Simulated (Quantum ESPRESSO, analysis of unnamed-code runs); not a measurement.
Entries from a set of simulations; values are calculated unless marked as measured. Some values are withheld and marked by numbers in brackets.

**AlP (F-43m):H_i (+1), modes by finite differences (Quantum ESPRESSO)**

The cell holds 55 atoms: 27 Al, 27 P and 1 H. Its edges and angles: a = 11.679 Å, b = 11.679 Å, c = 11.679 Å, α = 60.0°, β = 60.0°, γ = 60.0°. It derives from AlP. Nearest the centre at fractional (0.467, 0.467, 0.266): H55 at 0.54 Å, P28 at 0.87 Å, Al45 at 2.45 Å, Al33 at 2.45 Å, Al27 at 2.46 Å, P32 at 2.90 Å, P44 at 2.90 Å, P26 at 2.90 Å. The cell carries charge +1.

- method: Quantum ESPRESSO plane-wave DFT, PBE, GBRV 1.5 PBE potentials; relaxation of all atoms of a defect supercell at fixed charge in a uniform background (and 2 further levels or steps)
- program: Quantum ESPRESSO 7.5 and analysis of the unnamed code runs 0.2.0
- settings of one run: cutoff 612.256 eV, 116 bands, valence H: 1.0, Al: 3.0, P: 5.0 e, potential kinds H: us, Al: us, P: us
- cost: 49 runs, 53 min in all on 4 MPI ranks of Arm Neoverse V1, shared host (the runs of this entry)
- notes: The cell carries charge +1 in a uniform background. The program’s warnings: negative rho. Limits: harmonic modes at zero temperature, one cell at the zone centre, and PBE’s own bond lengths, which move frequencies by a few per cent; hydrogen in a bridge or a short hydrogen bond is strongly anharmonic, and modes on the outer displaced atoms depend on the cut.
- atoms displaced: 8
- highest modes: [1]
- highest mode lies on: H55, share 0.97

Fill in the bracketed values.

[1] highest modes (H_i (antibonding, by P)): 2360, 601 (2 modes), 406, 402 (2 modes) cm⁻¹. The highest mode lies at 2360 cm⁻¹, with a share of 0.97 on H55.

[Hosts, paths, dates, database ids (printed as entryN), source tags and the programs' standing remarks are cut or masked in the printed files.]
